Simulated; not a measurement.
## Angle-resolved view of the (100) face of fcc Pt (6-atom slab)

How far below the vacuum do the levels of the (100) face of fcc Pt (6-atom slab) lie, and where along the normal do they sit? Spin–orbit coupling is left out of the bands unless a step names it.

Main program and level: unnamed code; DFT, PBEsol, plane-wave PAW, scalar-relativistic; PAW set soft_1.

**1. Set-up**

The cell holds 6 atoms: 6 Pt. Its edges and angles: a = 2.773 Å, b = 3.922 Å, c = 25.805 Å, α = 90.0°, β = 90.0°, γ = 135.0°. It derives from Pt. How the cell was made: stoichiometric; both faces alike. Regions: L1, 1 atom (1 Pt); L2, 1 atom (1 Pt); L3, 1 atom (1 Pt); mid, 1 atom (1 Pt); rest, 2 atoms (2 Pt). Vacuum lies along c.

**2. Relaxation**

Levels and vacuum steps follow bond lengths, so the atoms are relaxed first. 2 atoms are held to stand for the bulk.

Input file input.yaml:

```yaml
crystal:
  lattice:
    - [2.7731313745, 0.0, 0.0]
    - [-2.7731313745, 2.7731313745, 0.0]
    - [0.0, 0.0, 25.8045]
  atoms:
    - { symbol: Pt, position: [1.0, 1.0, 0.689976554] }
    - { symbol: Pt, position: [1.0, 0.5, 0.613985933] }
    - { symbol: Pt, position: [1.0, 1.0, 0.537995311] }
    - { symbol: Pt, position: [1.0, 0.5, 0.462004689] }
    - { symbol: Pt, position: [1.0, 1.0, 0.386014067] }
    - { symbol: Pt, position: [1.0, 0.5, 0.310023446] }
kpoints:
  mp_grid: { grid: [16, 16, 1] }
scf:
  occupations: { method: fermi_dirac, width: 0.05 }
  n_extra_bands: 8
hamiltonian:
  xc: pbesol
  pseudopotentials: { kind: paw, paw: { folder: soft_1 }, xc_functional: pbe }
output:
  forces: true
  write_potential: true
  volumetric_format: []
relax:
  f_tol: 0.03
  max_steps: 45
  constraints: [{ sites: [2, 3] }]
```

Command:

```
> dft run input.yaml --threads 8 --pin off --max-ram 22528MiB --backend cpu --events-out ev --progress --plain --runs-dir out
```

Numbers of over 12 decimals in the logs are rounded to 6 here.

Output:

```text
scf.n_extra_bands = 8 over 54 filled bands (N_el = 108.0): the run solves 62 bands
Engine: dft, x86_64-unknown-linux-gnu
Pseudopotentials: kind: paw
Pseudopotential: Pt, paw, valence charge 18, recommended cutoff 420 eV (normal), soft_1/Pt.paw
Functional definition: PBEsol
  exchange = pbesol_x
  correlation = pbesol_c
Crystal: 6 atoms, lattice volume = 198.443 Å³
Basis set: ecut = 420 eV, 3955 PW (Γ), exchange–correlation on 40×54×360 points (8 copies of the dense FFT grid, shifted against one another)
Bands: 62, of which v1, the nominal top of the filled ones, is band 54 counted from 1 (53 counted from 0)
Symmetry: 16 space group operations
Space group: P4/nmm (ITA 129), of the structure as read, at distance tolerance 5.8e-5 Å
k-points: 45 of 256
Non-local potential: Pt, projectors of the file, l = 0: 3, l = 1: 2, l = 2: 2, l = 3: 1
PAW form: soft (Blöchl's): semilocal exchange-correlation on the pseudo side does not see the compensation charge
PAW frozen core: Pt, regenerated for the run's functional, and the local potential with it (the file was generated under x = pbe(κ = 0.804, μ = 0.219515), c = pbe(β = 0.066725))
PAW one-centre angular grid: Pt, 590 points (default); XC on 64 Gauss nodes
Initial density: superposition of atomic densities (neutral atoms: chi_scale 0, normalization atom)
Initial wavefunctions: pseudopotential atomic-orbital guess
Functional: x = pbesol(κ = 0.804, μ = 0.123457), c = pbesol(β = 0.046)
SCF iter   1: F=—  HF=-74312.739077 eV  |F-HF|=—  |Δ(HF+E_count)|=         —  Δρ=6.66e-2  dr2=1.65e1  ethr=3.10e-3  ⟨swp⟩=8.2  Hψ=11243  notcnv=0  defer=4
preconditioner: auto → LDOS  [metal: Δε(μ)=0.006 eV  Ē_g=6.260 eV  σ=0.050 eV  W_gap=0.03  n_scr=48 (ndim 8)  ℏωp=20.4 eV  f_vac=0.495  D(μ)=10.65/eV (n_scr^D=92)  β→1.0]
SCF iter   2: F=—  HF=-74312.212320 eV  |F-HF|=—  |Δ(HF+E_count)|=   5.27e-1  Δρ=5.48e-2  dr2=7.29e0  ethr=3.10e-3  ⟨swp⟩=3.0  Hψ=7476  notcnv=0  defer=44
SCF iter   3: F=—  HF=-74310.250308 eV  |F-HF|=—  |Δ(HF+E_count)|=    1.96e0  Δρ=1.22e-2  dr2=1.03e0  ethr=3.10e-3  ⟨swp⟩=2.4  Hψ=5657  notcnv=0  defer=58
SCF iter   4: F=—  HF=-74310.166435 eV  |F-HF|=—  |Δ(HF+E_count)|=   8.39e-2  Δρ=3.30e-3  dr2=1.46e-1  ethr=9.54e-4  ⟨swp⟩=2.1  Hψ=4502  notcnv=0  defer=57
SCF iter   5: F=—  HF=-74310.153994 eV  |F-HF|=—  |Δ(HF+E_count)|=   1.24e-2  Δρ=1.62e-3  dr2=8.68e-3  ethr=1.35e-4  ⟨swp⟩=2.1  Hψ=4308  notcnv=0  defer=57
SCF iter   6: F=—  HF=-74310.152870 eV  |F-HF|=—  |Δ(HF+E_count)|=   1.12e-3  Δρ=6.01e-4  dr2=2.11e-3  ethr=8.04e-6  ⟨swp⟩=2.0  Hψ=4150  notcnv=0  defer=57
SCF iter   7: F=—  HF=-74310.152776 eV  |F-HF|=—  |Δ(HF+E_count)|=   9.40e-5  Δρ=3.89e-4  dr2=9.67e-4  ethr=1.95e-6  ⟨swp⟩=1.5  Hψ=2870  notcnv=0  defer=57
SCF iter   8: F=—  HF=-74310.152762 eV  |F-HF|=—  |Δ(HF+E_count)|=   1.48e-5  Δρ=1.93e-4  dr2=1.12e-4  ethr=8.96e-7  ⟨swp⟩=2.1  Hψ=3916  notcnv=0  defer=57
SCF iter   9: F=—  HF=-74310.152741 eV  |F-HF|=—  |Δ(HF+E_count)|=   2.03e-5  Δρ=7.23e-5  dr2=2.37e-5  ethr=1.04e-7  ⟨swp⟩=2.3  Hψ=4024  notcnv=0  defer=57
SCF iter  10: F=-74310.152741 eV  HF=-74310.152741 eV  |F-HF|=7.98e-8  |Δ(HF+E_count)|=   6.19e-7  Δρ=1.48e-5  dr2=5.34e-7  ethr=2.08e-8  ⟨swp⟩=13.0  Hψ=26250  notcnv=0
SCF 1 converged in 10 iterations: F = -74310.152741 eV  dr2 = 5.34e-7
  Residual-converged pass: ⟨swp⟩=1.0  Hψ=2970  notcnv=0  max |occ|·‖R‖ = 7.0e-9 eV (tolerance 1.0e-8 eV)  dr2=5.34e-7  dr2_onsite=1.15e-8  max |Δocc| = 1.6e-10
  greatest PAW one-centre occupation: 1.000 electrons in one spin orbital (limit 2), on the Pt atom at site 3 (counted from 0), in its partial waves of l = 0
relax step   1: F+E_penalty+E_count = -74310.15274090 eV  Δ(F+E_penalty+E_count) = +0.000e0 eV  max|allowed force component| = 4.473e-1 eV/Å  Δτ_max = 0.0000 Å  (10 SCF iters, dr2 threshold 2.25e-5 eV, accepted)
Initial density: handed on by an earlier stage of this run
Initial wavefunctions: those handed on with the density
iter 1 solved again at ethr=1.39e-3 eV; its pass at ethr=3.10e-3 eV (dr2=1.50e0 eV) is discarded
SCF iter   1: F=—  HF=-74310.203233 eV  |F-HF|=—  |Δ(HF+E_count)|=         —  Δρ=1.41e-2  dr2=1.45e0  ethr=1.39e-3  ⟨swp⟩=1.3  Hψ=9992  notcnv=0  defer=33
preconditioner: auto → LDOS  [metal: Δε(μ)=0.022 eV  Ē_g=6.532 eV  σ=0.050 eV  W_gap=0.11  n_scr=48 (ndim 8)  ℏωp=20.4 eV  f_vac=0.506  D(μ)=10.34/eV (n_scr^D=92)  β→1.0]
SCF iter   2: F=—  HF=-74310.172592 eV  |F-HF|=—  |Δ(HF+E_count)|=   3.06e-2  Δρ=5.90e-3  dr2=4.15e-1  ethr=1.34e-3  ⟨swp⟩=2.1  Hψ=4201  notcnv=0  defer=33
SCF iter   3: F=—  HF=-74310.146158 eV  |F-HF|=—  |Δ(HF+E_count)|=   2.64e-2  Δρ=4.21e-3  dr2=7.14e-2  ethr=3.84e-4  ⟨swp⟩=2.9  Hψ=4541  notcnv=0  defer=51
SCF iter   4: F=—  HF=-74310.134424 eV  |F-HF|=—  |Δ(HF+E_count)|=   1.17e-2  Δρ=7.93e-4  dr2=3.85e-3  ethr=6.61e-5  ⟨swp⟩=2.5  Hψ=4526  notcnv=0  defer=51
SCF iter   5: F=—  HF=-74310.133787 eV  |F-HF|=—  |Δ(HF+E_count)|=   6.37e-4  Δρ=4.75e-4  dr2=7.40e-4  ethr=3.57e-6  ⟨swp⟩=2.4  Hψ=4287  notcnv=0  defer=52
SCF iter   6: F=—  HF=-74310.133769 eV  |F-HF|=—  |Δ(HF+E_count)|=   1.79e-5  Δρ=2.14e-4  dr2=2.61e-4  ethr=6.85e-7  ⟨swp⟩=1.7  Hψ=3289  notcnv=0  defer=52
SCF iter   7: F=—  HF=-74310.133759 eV  |F-HF|=—  |Δ(HF+E_count)|=   9.88e-6  Δρ=1.02e-4  dr2=7.38e-5  ethr=2.42e-7  ⟨swp⟩=1.3  Hψ=2776  notcnv=0  defer=52
SCF iter   8: F=-74310.133755 eV  HF=-74310.133756 eV  |F-HF|=1.17e-6  |Δ(HF+E_count)|=   2.67e-6  Δρ=2.16e-5  dr2=1.67e-6  ethr=1.16e-8  ⟨swp⟩=12.0  Hψ=26848  notcnv=0
SCF 2 converged in 8 iterations: F = -74310.133755 eV  dr2 = 1.67e-6
  greatest PAW one-centre occupation: 1.000 electrons in one spin orbital (limit 2), on the Pt atom at site 4 (counted from 0), in its partial waves of l = 0
relax step   2: F+E_penalty+E_count = -74310.13375512 eV  Δ(F+E_penalty+E_count) = +1.899e-2 eV  max|allowed force component| = 6.463e-1 eV/Å  Δτ_max = 0.1664 Å  (8 SCF iters, dr2 threshold 1.25e-5 eV, rejected (line search))
iter 1 solved again at ethr=2.12e-4 eV; its pass at ethr=3.10e-3 eV (dr2=2.29e-1 eV) is discarded
SCF iter   1: F=—  HF=-74310.195915 eV  |F-HF|=—  |Δ(HF+E_count)|=         —  Δρ=6.43e-3  dr2=2.51e-1  ethr=2.12e-4  ⟨swp⟩=2.0  Hψ=10195  notcnv=0  defer=52
preconditioner: auto → LDOS  [metal: Δε(μ)=0.003 eV  Ē_g=6.428 eV  σ=0.050 eV  W_gap=0.01  n_scr=48 (ndim 8)  ℏωp=20.4 eV  f_vac=0.500  D(μ)=11.82/eV (n_scr^D=122)  β→1.0]
SCF iter   2: F=—  HF=-74310.191922 eV  |F-HF|=—  |Δ(HF+E_count)|=   3.99e-3  Δρ=2.86e-3  dr2=9.02e-2  ethr=2.12e-4  ⟨swp⟩=2.4  Hψ=4230  notcnv=0  defer=52
SCF iter   3: F=—  HF=-74310.184607 eV  |F-HF|=—  |Δ(HF+E_count)|=   7.32e-3  Δρ=1.76e-3  dr2=1.69e-2  ethr=8.35e-5  ⟨swp⟩=2.1  Hψ=4216  notcnv=0  defer=52
SCF iter   4: F=—  HF=-74310.182659 eV  |F-HF|=—  |Δ(HF+E_count)|=   1.95e-3  Δρ=6.93e-4  dr2=2.00e-3  ethr=1.57e-5  ⟨swp⟩=2.1  Hψ=3911  notcnv=0  defer=52
SCF iter   5: F=—  HF=-74310.182438 eV  |F-HF|=—  |Δ(HF+E_count)|=   2.22e-4  Δρ=1.70e-4  dr2=1.98e-4  ethr=1.85e-6  ⟨swp⟩=2.2  Hψ=3993  notcnv=0  defer=52
SCF iter   6: F=—  HF=-74310.182421 eV  |F-HF|=—  |Δ(HF+E_count)|=   1.66e-5  Δρ=6.05e-5  dr2=1.69e-5  ethr=1.83e-7  ⟨swp⟩=2.0  Hψ=4087  notcnv=0  defer=52
SCF iter   7: F=—  HF=-74310.182181 eV  |F-HF|=—  |Δ(HF+E_count)|=   2.40e-4  Δρ=3.29e-5  dr2=6.95e-6  ethr=1.57e-8  ⟨swp⟩=1.9  Hψ=3453  notcnv=0  defer=52
SCF iter   8: F=—  HF=-74310.182181 eV  |F-HF|=—  |Δ(HF+E_count)|=   3.82e-8  Δρ=1.53e-5  dr2=9.95e-7  ethr=6.44e-9  ⟨swp⟩=1.7  Hψ=3375  notcnv=0  defer=52
SCF iter   9: F=-74310.182180 eV  HF=-74310.182181 eV  |F-HF|=6.11e-8  |Δ(HF+E_count)|=   3.49e-8  Δρ=3.99e-6  dr2=8.61e-8  ethr=9.26e-11  ⟨swp⟩=9.7  Hψ=23368  notcnv=0
SCF 3 converged in 9 iterations: F = -74310.182180 eV  dr2 = 8.61e-8
relax step   3: F+E_penalty+E_count = -74310.18218047 eV  Δ(F+E_penalty+E_count) = -2.944e-2 eV  max|allowed force component| = 6.592e-2 eV/Å  Δτ_max = 0.0812 Å  (9 SCF iters, accepted)
SCF iter   1: F=—  HF=-74310.183076 eV  |F-HF|=—  |Δ(HF+E_count)|=         —  Δρ=6.41e-4  dr2=4.42e-3  ethr=1.31e-5  ⟨swp⟩=2.2  Hψ=5175  notcnv=0  defer=52
preconditioner: auto → LDOS  [metal: Δε(μ)=0.009 eV  Ē_g=6.423 eV  σ=0.050 eV  W_gap=0.04  n_scr=48 (ndim 8)  ℏωp=20.4 eV  f_vac=0.499  D(μ)=11.72/eV (n_scr^D=122)  β→1.0]
SCF iter   2: F=—  HF=-74310.182996 eV  |F-HF|=—  |Δ(HF+E_count)|=   8.06e-5  Δρ=2.33e-4  dr2=7.05e-4  ethr=4.09e-6  ⟨swp⟩=1.7  Hψ=3339  notcnv=0  defer=52
SCF iter   3: F=—  HF=-74310.182954 eV  |F-HF|=—  |Δ(HF+E_count)|=   4.21e-5  Δρ=1.72e-4  dr2=1.75e-4  ethr=6.53e-7  ⟨swp⟩=2.4  Hψ=4217  notcnv=0  defer=52
SCF iter   4: F=—  HF=-74310.182919 eV  |F-HF|=—  |Δ(HF+E_count)|=   3.42e-5  Δρ=3.57e-5  dr2=5.07e-6  ethr=1.62e-7  ⟨swp⟩=2.1  Hψ=3996  notcnv=0  defer=52
SCF iter   5: F=—  HF=-74310.182680 eV  |F-HF|=—  |Δ(HF+E_count)|=   2.39e-4  Δρ=1.56e-5  dr2=8.24e-7  ethr=4.70e-9  ⟨swp⟩=2.2  Hψ=4172  notcnv=0  defer=52
SCF iter   6: F=—  HF=-74310.182680 eV  |F-HF|=—  |Δ(HF+E_count)|=   2.59e-7  Δρ=6.01e-6  dr2=1.82e-7  ethr=7.63e-10  ⟨swp⟩=1.9  Hψ=3540  notcnv=0  defer=52
SCF iter   7: F=-74310.182680 eV  HF=-74310.182680 eV  |F-HF|=5.75e-8  |Δ(HF+E_count)|=   2.28e-8  Δρ=3.55e-6  dr2=8.26e-8  ethr=9.26e-11  ⟨swp⟩=10.4  Hψ=20505  notcnv=0
SCF 4 converged in 7 iterations: F = -74310.182680 eV  dr2 = 8.26e-8
relax step   4: F+E_penalty+E_count = -74310.18268003 eV  Δ(F+E_penalty+E_count) = -4.996e-4 eV  max|allowed force component| = 5.609e-3 eV/Å  Δτ_max = 0.0064 Å  (7 SCF iters, accepted)
NSCF: frozen V_eff on 45 k-points
the band table was solved once a step of the walk had ended and its energy, with any forces and stress, was formed, with the checks that follow a solve (13540 applications of the Hamiltonian). They found nothing against the state; the energy, forces and stress were not computed again (output.eigenvalues in the input reference)
WARN: The output density's exchange-correlation potential varies sharply where the density is thin. Do not read a vacuum level from v_tot or v_xc, or from such a field of the output density. On a cell that repeats whose density bears no net charge and no dipole along the vacuum's axis use v_es (v_loc + v_h of the components); under efield.dipole_correction with no amplitude use v_es + v_field, which holds any externa [...]
SCF converged after 7 iterations
Free energy (F): -74310.182680 eV
Harris-Foulkes:  -74310.182680 eV  (|F-HF|=5.75e-8)
Internal energy: -74310.087207 eV  (E = F + TS)
E sigma→0 (E₀):  -74310.134943 eV
Entropy (-TS):   -0.095473 eV (-15.912 meV/atom)
Fermi energy:    7.404654 eV
--- Per-component energies (eV) ---
  E_band       = -2477.008728
  E_kinetic    = 3578.684998
  E_local      = -189181.331767  (includes V_loc(G=0)·N_el)
  E_nonlocal   = 1243.688146
  E_hartree    = 92711.924296
  E_xc         = -1383.065936
  E_vxc        = -1621.319174  (∫ρ·V_xc dr)
  E_paw        = -56075.502615  (= ΣΔE_a)
  E_vpaw       = -1920.622130  (= ΣTr[D̂ρ^β])
  E_aug_tail   = 0.006804  (compensation charges beyond the density's cutoff)
  E_ewald      = 74793.786681
  E_core_change = 1.722187  (= ΣΔE_core)
  E_smearing   = -0.095473  (= −TS)
  E_closure    = -0.000000  (closes the sum)
  Σ components = -74310.182680   (vs F -74310.182680, Δ=0.00e0)
--- Forces (eV/Å), atoms counted from 1 ---
  atom   1  Pt    -0.00000000    -0.00000000    -0.00029025
  atom   2  Pt    -0.00000000     0.00000000     0.00560943
  atom   3  Pt    -0.00000000    -0.00000000    -0.05078537
  atom   4  Pt    -0.00000000    -0.00000000     0.05078537
  atom   5  Pt    -0.00000000     0.00000000    -0.00560943
  atom   6  Pt    -0.00000000    -0.00000000     0.00029025
  max |Σ_I F_I| component: 4.28e-18 eV/Å
--- Band table (eV; the first three rows and the last of 45) ---
  k-point 0: bands = [... 50 lower, 6.3128, 6.5305, 7.0074, 7.2321, 7.2321, 7.4648, 7.5347, 7.7775, ... 4 higher]
  k-point 1: bands = [... 50 lower, 6.6778, 6.7807, 6.7886, 6.9059, 7.3744, 7.3790, 7.4790, 7.4858, ... 4 higher]
  k-point 2: bands = [... 50 lower, 6.4593, 6.5117, 6.6349, 6.7546, 7.2381, 7.2764, 7.5895, 7.7880, ... 4 higher]
  k-point 44: bands = [... 50 lower, 7.8664, 7.8664, 8.4275, 8.4275, 10.0844, 10.0844, 12.0718, 12.0718, ... 4 higher]
--- Relaxed structure (4 steps of the walk, 3 accepted, 0 SCFs on fresh bases) ---
  F+E_penalty+E_count = -74310.18268003 eV   max|allowed force component| = 5.609e-3 eV/Å
  atoms:
    - { symbol: Pt, position: [1.0, 1.0, 0.687077] }
    - { symbol: Pt, position: [1.0, 0.5, 0.613453] }
    - { symbol: Pt, position: [1.0, 1.0, 0.537995311] }
    - { symbol: Pt, position: [1.0, 0.5, 0.462005] }
    - { symbol: Pt, position: [1.0, 1.0, 0.386547] }
    - { symbol: Pt, position: [1.0, 0.5, 0.312923] }
```

Run time: 9.5 s. Hardware: 8 threads of AMD EPYC 9R14 (Zen 4), shared host; peak memory 1.1 GiB; 70 s of CPU time.

Step by step:

| step | energy less that of the first step (eV) | largest force component (eV/Å) |
| --- | --- | --- |
| 1 | 0.0000 | 0.4473 |
| 2 | 0.0190 | 0.6463 |
| 3 | -0.0294 | 0.0659 |
| 4 | -0.0299 | 0.0056 |

Relaxation step 2 was tried and not accepted.

Forces are held to the 16 operations that the run works with; a distortion that breaks them can't arise in this run.

The atoms that moved most (Å):

| atom | dx | dy | dz | length |
| --- | --- | --- | --- | --- |
| Pt6 | 0.000 | 0.000 | 0.075 | 0.075 |
| Pt1 | 0.000 | 0.000 | -0.075 | 0.075 |
| Pt5 | 0.000 | 0.000 | 0.014 | 0.014 |
| Pt2 | 0.000 | 0.000 | -0.014 | 0.014 |

Final coordinates:

```xyz
6
Lattice="2.7731 0.0000 0.0000 -2.7731 2.7731 0.0000 0.0000 0.0000 25.8045" Properties=species:S:1:pos:R:3
Pt    0.0000    2.7731   17.7297
Pt    1.3866    1.3866   15.8299
Pt    0.0000    2.7731   13.8827
Pt    1.3866    1.3866   11.9218
Pt    0.0000    2.7731    9.9746
Pt    1.3866    1.3866    8.0748
```

This step gave:

```
free energy               : -74310.1827 eV
energy at zero smearing   : -74310.1349 eV
smearing term TS          : 0.09547 eV
Fermi energy              : 7.405 eV
symmetry operations       : 16
work function, upper face : 5.798 eV
work function, lower face : 5.798 eV
```

The relaxation ends 5.0 meV an atom lower, with a largest force component of 0.0056 eV/Å on the free atoms.

**3. Layer-resolved bands, DOS and potential**

The main run: bands along the zone's path, each state's share in the top and middle regions, the DOS and the planar potential.

Input file input.yaml:

```yaml
crystal:
  lattice:
    - [2.7731313745, 0.0, 0.0]
    - [-2.7731313745, 2.7731313745, 0.0]
    - [0.0, 0.0, 25.8045]
  atoms:
    - { symbol: Pt, position: [1.0, 1.0, 0.6870769762] }
    - { symbol: Pt, position: [1.0, 0.5, 0.6134532131] }
    - { symbol: Pt, position: [1.0, 1.0, 0.537995311] }
    - { symbol: Pt, position: [1.0, 0.5, 0.462004689] }
    - { symbol: Pt, position: [1.0, 1.0, 0.3865467869] }
    - { symbol: Pt, position: [1.0, 0.5, 0.3129230238] }
kpoints:
  mp_grid: { grid: [18, 18, 1] }
scf:
  occupations: { method: fermi_dirac, width: 0.05 }
  n_extra_bands: 8
hamiltonian:
  xc: pbesol
  pseudopotentials: { kind: paw, paw: { folder: soft_1 }, xc_functional: pbe }
output:
  forces: true
  write_potential: true
  volumetric_format: []
  dos:
    projected: true
    de: 0.05
    e_range: [-30, 12]
    method: { smearing: { sigma: 0.15, scheme: gaussian } }
  eigenstates:
    kpoints:
      - [0.5, 0.0, 0.0]
      - [0.45833333, 0.0, 0.0]
      - [0.41666667, 0.0, 0.0]
      - [0.375, 0.0, 0.0]
      - [0.33333333, 0.0, 0.0]
      - [0.29166667, 0.0, 0.0]
      # [... 29 more points ...]
      - [0.05555556, 0.05555556, 0.0]
      - [0.02777778, 0.02777778, 0.0]
    e_range: [-8.0, 4.0]
    unfold:
      supercell_matrix: [[1, 0, 0], [0, 1, 0], [0, 0, 1]]
      layers:
        axis: 3
        edges: [0.157912, 0.424275, 0.424375, 0.575624, 0.575724, 0.842088]
```

Output:

```text
[...]
Crystal: 6 atoms, lattice volume = 198.443 Å³
Basis set: ecut = 420 eV, 3955 PW (Γ), exchange–correlation on 40×54×360 points (8 copies of the dense FFT grid, shifted against one another)
Bands: 62, of which v1, the nominal top of the filled ones, is band 54 counted from 1 (53 counted from 0)
Symmetry: 16 space group operations
[...]
k-points: 55 of 324
[...]
SCF iter   1: F=—  HF=-74312.725179 eV  |F-HF|=—  |Δ(HF+E_count)|=         —  Δρ=6.58e-2  dr2=1.43e1  ethr=3.10e-3  ⟨swp⟩=8.3  Hψ=14026  notcnv=0  defer=3
[...]
SCF iter  11: F=-74310.182920 eV  HF=-74310.182920 eV  |F-HF|=6.11e-10  |Δ(HF+E_count)|=   3.49e-7  Δρ=2.67e-6  dr2=3.90e-8  ethr=9.26e-11  ⟨swp⟩=18.4  Hψ=28899  notcnv=0
SCF 1 converged in 11 iterations: F = -74310.182920 eV  dr2 = 3.90e-8
[...]
NSCF: frozen V_eff on 37 k-points
WARN: The input density's exchange-correlation potential varies sharply where the density is thin. Do not read a vacuum level from v_tot or v_xc, or from such a field of the output density. On a cell that repeats whose density bears no net charge and no dipole along the vacuum's axis use v_es (v_loc + v_h of the components); under efield.dipole_correction with no amplitude use v_es + v_field, which holds any external [...]
SCF converged after 11 iterations
Free energy (F): -74310.182920 eV
[...]
Internal energy: -74310.086063 eV  (E = F + TS)
E sigma→0 (E₀):  -74310.134491 eV
Entropy (-TS):   -0.096857 eV (-16.143 meV/atom)
Fermi energy:    7.417069 eV
[...]
--- Forces (eV/Å), atoms counted from 1 ---
  atom   1  Pt     0.00000000     0.00000000     0.02407783
  atom   2  Pt     0.00000000    -0.00000000    -0.00191712
  atom   3  Pt     0.00000000    -0.00000000    -0.06130970
  atom   4  Pt     0.00000000    -0.00000000     0.06130970
  atom   5  Pt     0.00000000    -0.00000000     0.00191712
  atom   6  Pt     0.00000000     0.00000000    -0.02407783
  max |Σ_I F_I| component: 3.47e-18 eV/Å
--- Band table (eV; the first three rows and the last of 55) ---
  k-point 0: bands = [... 50 lower, 6.3153, 6.5336, 7.0126, 7.2369, 7.2369, 7.4689, 7.5385, 7.7825, ... 4 higher]
  k-point 1: bands = [... 50 lower, 6.6620, 6.7617, 6.8197, 6.9610, 7.3711, 7.3939, 7.4888, 7.5183, ... 4 higher]
  k-point 2: bands = [... 50 lower, 6.5651, 6.5812, 6.6502, 6.7646, 7.2878, 7.2898, 7.5653, 7.7171, ... 4 higher]
  k-point 54: bands = [... 50 lower, 7.8694, 7.8694, 8.4314, 8.4314, 10.0854, 10.0854, 12.0730, 12.0730, ... 4 higher]
```

The job ended after 5.7 s (8 threads; peak memory 1.2 GiB).

Numbers from this step:

| Quantity | Value |
| --- | --- |
| free energy | -74310.1829 eV |
| energy at zero smearing | -74310.1345 eV |
| smearing term TS | 0.09686 eV |
| Fermi energy | 7.417 eV |
| zero of energy | Fermi level |
| share of occupied states in no projected shell | 0.0143 of the occupied states in the window |
| DOS at the Fermi level | 11.40 states/eV/cell |
| work function, upper face | 5.785 eV |
| work function, lower face | 5.785 eV |

A(k,E), total over k along the path and E. Zero: Fermi level.

Ten even steps from '0' (0.3 eV⁻¹) to '9' (8.2 eV⁻¹), each cell a mean:
```
000000000000241100010000100003
110110011000223100110100110002
421111111101323211011011111022
752222344332321222222223433323
774223576456544544565435764565
586334555435554455435446554455
358435555554444456444455555544
347656776653333357434567766533
435865668733112367633457687331
121787654554444452555555545544
012275344355545521256754444555
112146545588656423334665456885
222346756899886543465577568998
013533344356997643236533443569
113553212334456544445542123344
344583211222112544445532112221
434664211221112455444432112211
456534312333222367653342123332
565212544421112445663235344211
542111243212333322223113432123
310111122112333000001111211133
000000111112110000000101110121
```
Columns: k along the path (Å⁻¹) from 0 to 6.40 (not evenly spaced); rows upwards: E (eV) from -7.7 to 1.92.

[end of part 1 of 3]

[Logs are printed without paths, hosts, clocks, repeated set-up lines and the standing remarks that a program may print on its own settings, such as how far it seeks lower states.]

[Hosts, paths, dates, database ids (printed as entryN), source tags and the programs' standing remarks are cut or masked in the printed files.]

[Maps of the electrostatic potential energy from the program leave out the sawtooth potential of an applied field or a dipole correction, so their vacuum need not be flat; work functions include it.]
